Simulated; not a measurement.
# Charge state +1 of V_K (site 1) in K2MoO4 (C2/m), part 2 of 2

How does the lattice of K2MoO4 (C2/m) respond to V_K (site 1) at charge +1, and which states lie at the filling edge? The model is a cell of 56 host atoms with 1 K taken out.

Plane-wave PAW DFT, PBEsol; relaxation and single points of a defect supercell at fixed charge in a uniform background.

So far: Starting point; Relaxing the atoms, PBEsol.

### Step 2. Relaxing the atoms, PBEsol (continued)

Level of this step: plane-wave PAW DFT, PBEsol; relaxation of all atoms of a defect supercell at fixed charge in a uniform background.

Relaxation path:

| step | energy less that of the first step (eV) | largest force component (eV/Å) |
| --- | --- | --- |
| 1 | 0.0000 | 3.8769 |
| 2 | -1.0968 | 1.0328 |
| 3 | -1.2527 | 0.2581 |
| 4 | -1.2647 | 0.1871 |
| 5 | -1.2808 | 0.0557 |
| 6 | -1.2815 | 0.0281 |
| 7 | -1.2815 | 0.0277 |
| 8 | -1.2819 | 0.0110 |

The atoms that moved most (Å, from the sites as typed, ahead of the random displacement, the mean shift of all atoms taken out):

```csv
atom,dx,dy,dz,length
K1,0.181,0.330,-0.065,0.382
K4,0.165,-0.326,-0.068,0.372
O45,-0.158,0.007,-0.072,0.174
O49,-0.136,-0.054,0.062,0.159
O51,0.047,-0.134,-0.021,0.143
O35,-0.059,0.055,0.101,0.129
K2,-0.119,-0.003,-0.032,0.123
O37,-0.057,-0.070,0.076,0.118
```

The largest force component ends at 0.0110 eV/Å, within the tolerance of 0.02 eV/Å. The energy fell by 1.28 eV, counted from the randomly displaced start.

The atoms nearest to the centre after the run:

```csv
atom,distance (Å)
O41,2.759
O37,2.786
O25,2.814
O45,2.920
O28,3.001
O35,3.030
O48,3.299
K1,3.315
K4,3.318
O51,3.351
```

### Step 3. Levels and charges at this geometry

The relaxed structure is kept and the sampling changed to a 2×2×2 shifted mesh. This run also reports how far each state near the gap is spread, and the spin density at the nuclei.

The sampling is now a 2×2×2 shifted mesh.

qp1_M2.point/input.yaml reads:

```yaml
crystal:
  checkpoint: "../qp1_M2.relax.run"
  host: checkpoint
total_charge: 1
basis:
  ecutwfc: 420
  xc_grid: 2
hamiltonian:
  xc: pbesol
kpoints:
  mp_grid: { grid: [2, 2, 2], shift: [0.5, 0.5, 0.5] }
magnetization:
  spin_polarized: true
  initial_magnetization: 2
  spin_locking: { lock_magnetization: hard }
scf:
  occupations: { method: fermi_dirac, width: 0.01 }
  max_iter: 60
output:
  forces: true
  eigenvalues: true
  charged_corrections:
    epsilon: [2.71, 2.75, 2.72]
    static_epsilon: [[6.43, 0.0, -0.24], [0.0, 13.84, 0.0], [-0.24, 0.0, 5.46]]
    defect_position: [0.296278, 0.452684, 0.703722]
  eigenstates: { localisation: true }
  populations: true
  efg: {}
checkpoint:
  read: "../qp1_M2.relax.run"
  write: "../qp1_M2.point.run"
  compress: false
  write_wavefunctions: false
  write_every: 100000
```

The run is started by

```
dft run input.yaml --threads 4 --pin off --max-ram 7536MiB --backend cpu --events-out ev --progress --plain --runs-dir out
```

Numbers of over 12 decimals in the logs are rounded to 6 here.

The program printed:

```text
[...]
crystal.checkpoint: the structure is that of <dir>, a `relax` run, at its step 8: its result, under pbesol at a charge of 1 e; 55 atoms read, 0 with a starting moment; crystal.structure_sha256 for this input is
Mo: output.efg is read without spin–orbit coupling, which moves field gradients at and beside such atoms by some per cent and up to a factor of two; PAW files take it under magnetization.noncollinear and magnetization.spin_orbit
[...]
Crystal: 55 atoms, lattice volume = 1005.578 Å³
Basis set: ecut = 420 eV, 19613 PW (Γ), exchange–correlation on 144×160×192 points (8 copies of the dense FFT grid, shifted against one another)
Bands: 275, of which v1, the nominal top of the filled ones, is band 219 counted from 1 (218 counted from 0)
Symmetry: 1 space group operations
[...]
k-points: 4 of 8 (time reversal used)
[...]
Stability of the state it starts from, as read at its close in the collinear treatment: not read negative (Ritz values of 1 − χ₀K, real part plus size of imaginary part, from 0.95 to 1.0, by its mixing steps under no symmetry); [...]
Starting moments: Σ|m| = 2 μB on 55 of 55 sites; this step starts from the density that it was given
[...]
iter 1 solved again at ethr=1.03e-5 eV; its pass at ethr=3.10e-3 eV (dr2=4.52e-2 eV) is discarded
SCF iter   1: F=—  HF=-79903.128087 eV  |F-HF|=—  |Δ(HF+E_count)|=         —  Δρ=1.84e-3 (↑4.36e-5 ↓1.84e-3)  dr2=4.46e-2  dr2_m=7.82e-3  M=2.000 μB ∫|m|=2.479 μB  β_m=0.30  ethr=1.03e-5  ⟨swp⟩=4.5  Hψ=14844  notcnv=0
[...]
spin=Collinear: Kerker preconditioning applied to the charge; magnetization (m = ρ↑ − ρ↓) channel mixes plain (no charge-response kernel on spin).
SCF iter   2: F=—  HF=-79903.126855 eV  |F-HF|=—  |Δ(HF+E_count)|=   1.23e-3  Δρ=1.09e-3 (↑3.84e-4 ↓1.09e-3)  dr2=1.71e-2  dr2_m=2.28e-3  M=2.000 μB ∫|m|=2.478 μB  β_m=0.27  ethr=1.02e-5  ⟨swp⟩=2.0  Hψ=2617  notcnv=0
[...]
SCF iter  22: F=-79903.126212 eV  HF=-79903.126212 eV  |F-HF|=6.55e-9  |Δ(HF+E_count)|=  3.06e-10  Δρ=4.97e-7 (↑1.67e-7 ↓4.97e-7)  dr2=9.22e-9  dr2_m=4.58e-10  M=2.000 μB ∫|m|=2.481 μB  ethr=6.47e-12  ⟨swp⟩=2.0  Hψ=3982  notcnv=0
SCF 1 converged in 22 iterations: F = -79903.126212 eV  dr2 = 9.22e-9
[...]
SCF converged after 22 iterations
[...]
Magnetization: 2.0000 μB (220.0000 up, 218.0000 down)
Absolute magnetization: 2.4808 μB (∫|ρ↑−ρ↓|, with the PAW one-centre terms)
[...]
Per-site moments (μB) at R_I (Å): [(-0.000106604, 1.093122), (-0.000360014, 1.103454), (-0.000191504, 1.101329), [... 52 left out ...]
Free energy (F): -79903.126212 eV
[...]
Internal energy: -79903.116050 eV  (E = F + TS)
E sigma→0 (E₀):  -79903.121131 eV
Entropy (-TS):   -0.010162 eV (-0.185 meV/atom)
Fermi energy:    3.049655 (↑ 5.263766, ↓ 3.049655) eV
[...]
--- Forces (eV/Å), atoms counted from 1 ---
  atom   1  K      0.00397029     0.00158236    -0.00066556
  atom   2  K     -0.00364628    -0.00705938    -0.00051136
  [... 1 atom left out ...]
  atom   4  K      0.00281272     0.00030879    -0.00449038
  [... 20 atoms left out ...]
  atom  25  O     -0.01770751    -0.04773030     0.03397196
  [... 2 atoms left out ...]
  atom  28  O     -0.01364782     0.07636666     0.05047868
  [... 6 atoms left out ...]
  atom  35  O     -0.00202220     0.07999975    -0.05774094
  [... 1 atom left out ...]
  atom  37  O      0.02052209    -0.05042066    -0.04270691
  [... 3 atoms left out ...]
  atom  41  O      0.00658967     0.00511389     0.00209103
  [... 3 atoms left out ...]
  atom  45  O      0.01937020    -0.00524933    -0.01771174
  [... 2 atoms left out ...]
  atom  48  O     -0.00184066    -0.00060793    -0.01274853
  [... 2 atoms left out ...]
  atom  51  O     -0.01584975    -0.00030444    -0.01330439
  [... 4 atoms left out ...]
  max |Σ_I F_I| component: 3.01e-5 eV/Å
--- PAW observables at the nuclei: V_zz in 10²¹ V/m², potentials from the cell's mean, atoms counted from 1 ---
  atom   1  K  V_zz =    -1.760367   η = 0.6878   by run symmetry: allowed
            electrostatic potential = -2065.048804 V   contact ρ = 34664.915098 e/Å³   contact ρ_s (e/Å³): all electrons -0.012319, valence -0.012175
  [... 4 lines on atoms farther from the defect left out ...]
  atom   4  K  V_zz =    -1.815975   η = 0.5963   by run symmetry: allowed
[...]
atom  25  O  V_zz =    +2.197397   η = 0.5445   by run symmetry: allowed
[...]
atom  28  O  V_zz =    +2.186362   η = 0.8594   by run symmetry: allowed
[...]
atom  35  O  V_zz =    -1.063694   η = 0.6270   by run symmetry: allowed
[...]
atom  37  O  V_zz =    +2.935754   η = 0.5066   by run symmetry: allowed
[...]
atom  41  O  V_zz =    +1.622639   η = 0.6935   by run symmetry: allowed
[...]
atom  45  O  V_zz =    -1.036130   η = 0.9052   by run symmetry: allowed
[...]
atom  48  O  V_zz =    +2.640586   η = 0.7495   by run symmetry: allowed
[...]
atom  51  O  V_zz =    +2.616635   η = 0.7733   by run symmetry: allowed
[...]
--- Charged-cell corrections in eV (Makov–Payne, q = +1.000 e, ε = [2.710, 2.750, 2.720] of the electrons, [[6.430, 0.000, -0.240], [0.000, 13.840, 0.000], [-0.240, 0.000, 5.460]] with the ions) ---
[...]
F Makov-Payne    = n/a  (the rows are of the electrons' constant alone; dft place-levels tells what screens the charge)
[...]
--- Band table (eV; the first three rows and the last of 8) ---
[...]
[... further k-points left out ...]
--- Löwdin populations: 55 sites ---
  site symbol       q [e]    m [muB]
     0      K      8.1774    -0.0012
     1      K      8.1841    -0.0013
  [... 1 atom left out ...]
     3      K      8.1777    -0.0011
  [... 20 atoms left out ...]
    24      O      6.6152     0.1264
  [... 2 atoms left out ...]
    27      O      6.6432     0.1183
  [... 6 atoms left out ...]
    34      O      6.6533     0.0624
  [... 1 atom left out ...]
    36      O      6.6084     0.1573
  [... 3 atoms left out ...]
    40      O      6.6154     0.0769
  [... 3 atoms left out ...]
    44      O      6.6445     0.0519
  [... 2 atoms left out ...]
    47      O      6.6428     0.1337
  [... 2 atoms left out ...]
    50      O      6.6446     0.1301
  [... 4 atoms left out ...]
  spilling = 0.005710 (of n_electrons = 438.000000)
```

Run time: 3.8 min. Hardware: 4 threads of Arm Neoverse V2, shared host; peak memory 5.5 GiB; 15 min of CPU time.

The column dr2 measures how far the density is from self-consistency, as an energy; F and HF (Harris–Foulkes) agree once it is small.

Under PBEsol at a 2×2×2 shifted mesh the largest force component on this structure is 0.21 eV/Å, so it isn't at rest in these settings.

From eigenstates.tsv, first k-point; energies on the run's zero. The participation number counts the atoms that a state is spread over, of 55; bands count from 0.

| spin | band | energy (eV) | occupation | participation | largest share on | share |
| --- | --- | --- | --- | --- | --- | --- |
| down | 212 | 2.917 | 1.00 | 24.7 | O41 | 0.10 |
| down | 213 | 2.937 | 1.00 | 16.1 | O41 | 0.11 |
| down | 214 | 2.946 | 1.00 | 17.8 | O28 | 0.11 |
| down | 215 | 2.972 | 1.00 | 26.4 | O36 | 0.07 |
| down | 216 | 2.985 | 1.00 | 25.0 | O53 | 0.07 |
| down | 217 | 3.032 | 0.85 | 27.1 | O39 | 0.08 |
| down | 218 | 3.075 | 0.07 | 26.7 | O48 | 0.06 |
| down | 219 | 3.085 | 0.03 | 19.5 | O37 | 0.11 |
| down | 220 | 7.569 | 0.00 | 18.8 | Mo23 | 0.12 |
| down | 221 | 7.707 | 0.00 | 15.2 | Mo19 | 0.15 |
| down | 222 | 7.714 | 0.00 | 17.5 | Mo16 | 0.12 |
| up | 214 | 2.817 | 1.00 | 14.6 | O49 | 0.16 |
| up | 215 | 2.831 | 1.00 | 17.6 | O41 | 0.14 |
| up | 216 | 2.850 | 1.00 | 16.7 | O41 | 0.14 |
| up | 217 | 2.875 | 1.00 | 22.5 | O27 | 0.08 |
| up | 218 | 2.891 | 1.00 | 20.4 | O36 | 0.09 |
| up | 219 | 2.914 | 1.00 | 13.1 | O39 | 0.16 |
| up | 220 | 7.561 | 0.00 | 18.9 | Mo23 | 0.12 |
| up | 221 | 7.663 | 0.00 | 12.6 | Mo19 | 0.19 |
| up | 222 | 7.694 | 0.00 | 16.4 | Mo16 | 0.13 |
| up | 223 | 7.704 | 0.00 | 14.3 | Mo19 | 0.16 |
| up | 224 | 7.717 | 0.00 | 19.9 | Mo20 | 0.11 |

Löwdin populations of the atoms near the centre, and their excess over far atoms of the same element, which can also hold differences between inequivalent host sites (the log counts sites from 0):

```csv
atom,distance from the centre (Å),electrons,excess
O41,2.76,6.615,-0.055
O37,2.79,6.608,-0.062
O25,2.81,6.615,-0.056
O45,2.92,6.645,-0.026
O28,3.00,6.643,-0.028
O35,3.03,6.653,-0.018
O48,3.30,6.643,-0.028
K1,3.31,8.177,-0.009
```

The largest moments in the atoms' spheres: O37 0.12, O48 0.10, O51 0.10, O25 0.10, O28 0.09, O42 0.09 μB.

Contact couplings A = (2/3) μ0 ge μB gN μN ρs / (2S h), for each element's most abundant magnetic isotope:

```
atom  isotope  distance from the centre (Å)  contact spin density (e/Å³)  A (MHz)
Mo16     95Mo                          3.65                       -0.180      3.9
Mo19     95Mo                          3.66                       -0.176      3.8
Mo22     95Mo                          3.51                       -0.175      3.8
Mo21     95Mo                          4.10                       -0.152      3.3
Mo18     95Mo                          6.65                       -0.136      2.9
Mo23     95Mo                          6.27                       -0.109      2.4
Mo20     95Mo                          6.28                       -0.109      2.4
Mo17     95Mo                          4.26                       -0.103      2.2
 O37      17O                          2.79                       0.0382     -1.7
 O48      17O                          3.30                       0.0294     -1.3
```

From the caveats of place-levels on the PBEsol run of this state at a 2×2×2 shifted mesh, each cut to its opening words:

- charge +1 (2 μB): it parts from the run at its places by a charge that spreads by about 4.4 Å along one vector (1.6 Å or more is wide), by its potential at epsilon [2.71, 2.75, [...]
- charge +1 (2 μB): a band-filling correction moves a carrier to the host's band edge, which changes its energy by -0.191 eV
- charge +1 (2 μB): its displacements don't fall off away from the defect: farther atoms stand 0.038 Å off the host's places

### Step 4. Results

- charge: +1
- total moment: 2.00 μB, locked in the input
- energy gained in the first finished relaxation of this state as set up: 1.28 eV, from the randomly displaced start
- largest displacement from the ideal sites: 0.38 Å
- atoms nearest to the centre: O 2.76, O 2.79, O 2.81, O 2.92, O 3.00, O 3.03 Å
- states at the filling edge: filled in part
- largest moment in an atom's sphere: 0.12 μB on O37

In words: At charge +1 the cell relaxes by 1.28 eV from its start (a figure that depends in part on that start) in its first finished relaxation; after the last one (PBEsol) atoms stand up to 0.38 Å from the ideal sites. place-levels (PBEsol) holds charge +1 at 2 μB (lowest) and 0 μB (0.04 eV over the lowest), and puts (+1/0) at 0.00 eV (with band filling) above the valence top, with a gap of 4.33 eV. The energy fell by 1.282 eV from the randomly displaced start; against the sites as typed, K1 ends farthest off, by 0.38 Å, once the mean shift is taken out. Against a neutral run at the same places, place-levels reads the difference in charge as wide (4.37 Å where it is widest against the cell, wide from 1.62 Å); the carrier so read can be that of either run. Under PBEsol at a 2×2×2 shifted mesh, some levels at the filling edge are filled in part, under a smearing of 0.01 eV. Under PBEsol at a 2×2×2 shifted mesh, the place-levels run that reads this state adds a band-filling term of -0.19 eV, which it does where it finds carriers beyond a band edge of the host. Under PBEsol the spin or a carrier reads as spread out; as far as it is, those hyperfine couplings shrink as the cell grows and aren't those of a centre alone. Keep in mind: PBEsol makes the gap too small and tends to spread out bound carriers; force components of up to 0.21 eV/Å remain in a run at the final settings.

[Logs are printed without paths, hosts, clocks, repeated set-up lines and the standing remarks that a program may print on its own settings, such as how far it seeks lower states.]

[Hosts, paths, dates, database ids (printed as entryN), source tags and the programs' standing remarks are cut or masked in the printed files.]

[A defect's name tells the site on which it was built; relaxed atoms can leave that site.]

[For some hosts the program warned that the k-mesh of the response run may be too coarse for force constants and the static dielectric constant; such warnings are not shown here.]
